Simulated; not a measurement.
# Monolayer T-CdI2: surface electronic structure, part 3 of 3

Aim: the bands that angle-resolved photoemission would see on monolayer T-CdI2, and the vacuum level.

DFT, PBEsol, plane-wave PAW, default files, scalar-relativistic (the session's first sound run).

So far, gap on the k-mesh (eV): step 2 (the crystal that the slab is cut from) 2.24.

### Step 5. With spin–orbit coupling

This step: DFT, PBEsol, plane-wave PAW, default files, with spin-orbit coupling.

Spin–orbit coupling splits and shifts levels of heavy atoms, so the bands are solved again with spinors.

input.yaml

```yaml
crystal:
  lattice:
    - [4.2887031756, 0.0, 0.0]
    - [-2.1443515878, 3.7141258994, 0.0]
    - [0.0, 0.0, 18.4365180971]
  atoms:
    - { symbol: I, position: [0.3333333333, 0.6666666667, 0.5903658056] }
    - { symbol: Cd, position: [0.6666666667, 0.3333333333, 0.5000395242] }
    - { symbol: I, position: [0.0, 0.0, 0.4096832002] }
kpoints:
  mp_grid: { grid: [6, 6, 1] }
  band_path:
    path:
      - [0.3333333333333, 0.3333333333333, 0.0]
      - [0.0, 0.0, 0.0]
      - [0.5, 0.0, 0.0]
      - [0.3333333333333, 0.3333333333333, 0.0]
    npoints: 20
scf:
  occupations: { method: fermi_dirac, width: 0.02 }
  n_extra_bands: 16
hamiltonian:
  xc: pbesol
  pseudopotentials: { kind: paw_fr }
output:
  forces: true
  write_potential: true
  volumetric_format: []
  fatbands: true
magnetization:
  noncollinear: true
  spin_orbit: true
```

Run with:

```bash
$ dft run input.yaml --threads 2 --pin off --max-ram 4096MiB --backend cpu --events-out ev --progress --plain --runs-dir out
```

The job ended after 3.5 min (2 threads of Intel Xeon Platinum 8375C at 2.90GHz (Ice Lake), shared host; peak memory 1.7 GiB).

Numbers from this step:

| Property | Result |
| --- | --- |
| free energy | -23058.8832 eV |
| Fermi energy | -0.4478 eV |
| gap on the k-mesh | 2.235 eV |
| gap on the path | 2.235 eV |
| least direct gap on the path | 2.477 eV |
| valence top on path | 0 eV |
| ionisation potential, upper face | 6.076 eV |
| upper vacuum level less the lowest empty level (Kohn–Sham affinity) | 3.841 eV |
| ionisation potential, lower face | 6.076 eV |

Electronic bands along the path, in eV, zero at the valence-band maximum; v1 is the highest filled band, c1 the lowest empty one:

```csv
point,v4,v3,v2,v1,c1,c2
K,-0.86,-0.86,-0.68,-0.68,2.95,2.95
halfway,-0.78,-0.78,-0.42,-0.42,3.10,3.10
Γ,-0.28,-0.28,0.00,0.00,2.58,2.58
halfway,-0.84,-0.84,-0.22,-0.22,2.96,2.96
M,-0.96,-0.96,-0.24,-0.24,2.23,2.23
halfway,-0.93,-0.93,-0.49,-0.49,2.69,2.69
K,-0.86,-0.86,-0.68,-0.68,2.95,2.95
```

Side by side:

```csv
quantity,this run,base run,difference
"ionisation potential, upper face (eV)",6.0756,6.4155,-0.340
upper vacuum level less the lowest empty level (Kohn–Sham affinity) (eV),3.8406,3.8744,-0.0338
gap on the k-mesh (eV),2.2351,2.5411,-0.306
```

One result that differs is the gap on the k-mesh, 2.24 eV against 2.54 eV.

### Step 6. Density and potential on the grid

This step: DFT, PBEsol, plane-wave PAW, default files, scalar-relativistic.

The density, the localisation function and the potential are written on the grid, to look at the bonding.

input.yaml

```yaml
crystal:
  lattice:
    - [4.2887031756, 0.0, 0.0]
    - [-2.1443515878, 3.7141258994, 0.0]
    - [0.0, 0.0, 18.4365180971]
  atoms:
    - { symbol: I, position: [0.3333333333, 0.6666666667, 0.5903658056] }
    - { symbol: Cd, position: [0.6666666667, 0.3333333333, 0.5000395242] }
    - { symbol: I, position: [0.0, 0.0, 0.4096832002] }
kpoints:
  mp_grid: { grid: [6, 6, 1] }
scf:
  occupations: { method: fermi_dirac, width: 0.02 }
  n_extra_bands: 8
hamiltonian:
  xc: pbesol
  pseudopotentials: { kind: paw }
output:
  forces: true
  write_density: true
  write_potential: true
  elf: true
  volumetric_format: npy
```

It took 9 s on 2 threads; peak memory 0.55 GiB.

This step gave:

```yaml
free_energy: -23050.2858 eV
fermi_energy: -0.6107 eV
gap_on_the_k_mesh: 2.541 eV
ionisation_potential_upper_face: 6.415 eV
upper_vacuum_level_less_the_lowest_empty_level_kohn_sham_affinity: 3.874 eV
ionisation_potential_lower_face: 6.415 eV
```

Valence density in the ca plane at fractional y = 0.000, with atoms of I within 0.2 Å of it. It is the smooth field of the valence electrons, not physical close to the nuclei.

Ten steps, logarithmic in the rise over the least value, from '0' (0 e/Å³) to '9' (16 e/Å³), each cell a mean:
```
00000000000000124897310000000000000000000000
00000000000000013554210000000000000000000000
00000000000000001222110011100000000000000000
00000000000000000111111111110000000000000000
00000000000000000000111122211000000000000000
00000000000000000000111122211000000000000000
00000000000000001111111111110000000000000000
00000000000000012333210000000000000000000000
00000000000000024675310000000000000000000000
00000000000000125997320000000000000000000000
```
Columns run along c (18.4 Å), rows up along a (4.3 Å). Atoms in or near the plane, at fractional coordinates: I at (0.41, 0.00).

Electrostatic potential energy in the ca plane at fractional y = 0.000, with atoms of I within 0.2 Å of it. With pseudopotentials it is smooth inside the atoms' cores, unlike the true potential.

Ten even steps from '0' (-13 eV) to '9' (5 eV), each cell a mean:
```
99999999999999840582168999999999999999999999
99999999999999971000478999999999999999999999
99999999999999987435788888889999999999999999
99999999999999999888777777778999999999999999
99999999999999999998766666578999999999999999
99999999999999999988766676678999999999999999
99999999999999998777777787789999999999999999
99999999999999984112688888899999999999999999
99999999999999950130278999999999999999999999
99999999999999830893068999999999999999999999
```
Columns run along c (18.4 Å; values clipped at the 3rd and 97th percentile), rows up along a (4.3 Å). Atoms in or near the plane, at fractional coordinates: I at (0.41, 0.00).

ELF in the ca plane at fractional y = 0.000, with atoms of I within 0.2 Å of it. It is the smooth field of the valence electrons, not physical close to the nuclei.

Ten even steps from '0' (0.00) to '9' (0.79), each cell a mean:
```
00000000000136998435872000000000000000000000
00000000000025899777861011211000000000000000
00000000000013689988621135664210000000000000
00000000000000135554211258987521000000000000
00000000000000000011111269998641000000000000
00000000000000011222111269998631000000000000
00000000000001367886411257876420000000000000
00000000000014799888741123442100000000000000
00000000000136998656872000000000000000000000
00000000000137997344773000000000000000000000
```
Columns run along c (18.4 Å), rows up along a (4.3 Å). Atoms in or near the plane, at fractional coordinates: I at (0.41, 0.00).

### Step 7. Outcome

| Quantity | Value |
| --- | --- |
| ionisation potential | 6.42 eV |
| electron affinity (Kohn–Sham) | 3.87 eV |

**Reading.** The valence top of monolayer T-CdI2 lies 6.42 eV below the vacuum and the lowest empty level 3.87 eV without spin–orbit coupling (6.08 and 3.84 eV with it). The gap on the path is indirect, from a point between Γ and M to M; with spin–orbit coupling it is indirect, from Γ to M, 2.24 eV. The scalar-relativistic gap is 0.30 eV wider than in the crystal as given, the usual direction, since the bands that disperse along the stacking narrow in few sheets; relaxation of the sheet may add to it. At 1486.7 eV the valence spectrum has its highest listed peak within 13 eV at 7.3 eV (Cd 4d). The shell named is the one with most of the intensity, cross sections included, not always the one with most states there. In the main run, from 1486.7 eV towards hard X-rays the I 5s share grows by 17 points, as its cross section falls more slowly with photon energy than those of the shells it gains on. With spin-orbit coupling on, the ionisation potential moves from 6.42 to 6.08 eV. The structure comes from a computed Materials Project entry, not from a measurement. The in-plane lattice is the parent's, not this functional's own, and band edges are sensitive to such strain. Semilocal functionals put filled localised shells such as Cd 4d too near the top of the filled states. The affinity uses the Kohn–Sham gap, which is too small, so the true affinity is lower and the true ionisation potential usually higher.

[Logs are printed without paths, hosts, clocks, repeated set-up lines and the standing remarks that a program may print on its own settings, such as how far it seeks lower states.]

[Hosts, paths, dates, database ids (printed as entryN), source tags and the programs' standing remarks are cut or masked in the printed files.]

[Maps of the electrostatic potential energy from the program leave out the sawtooth potential of an applied field or a dipole correction, so their vacuum need not be flat; work functions include it.]
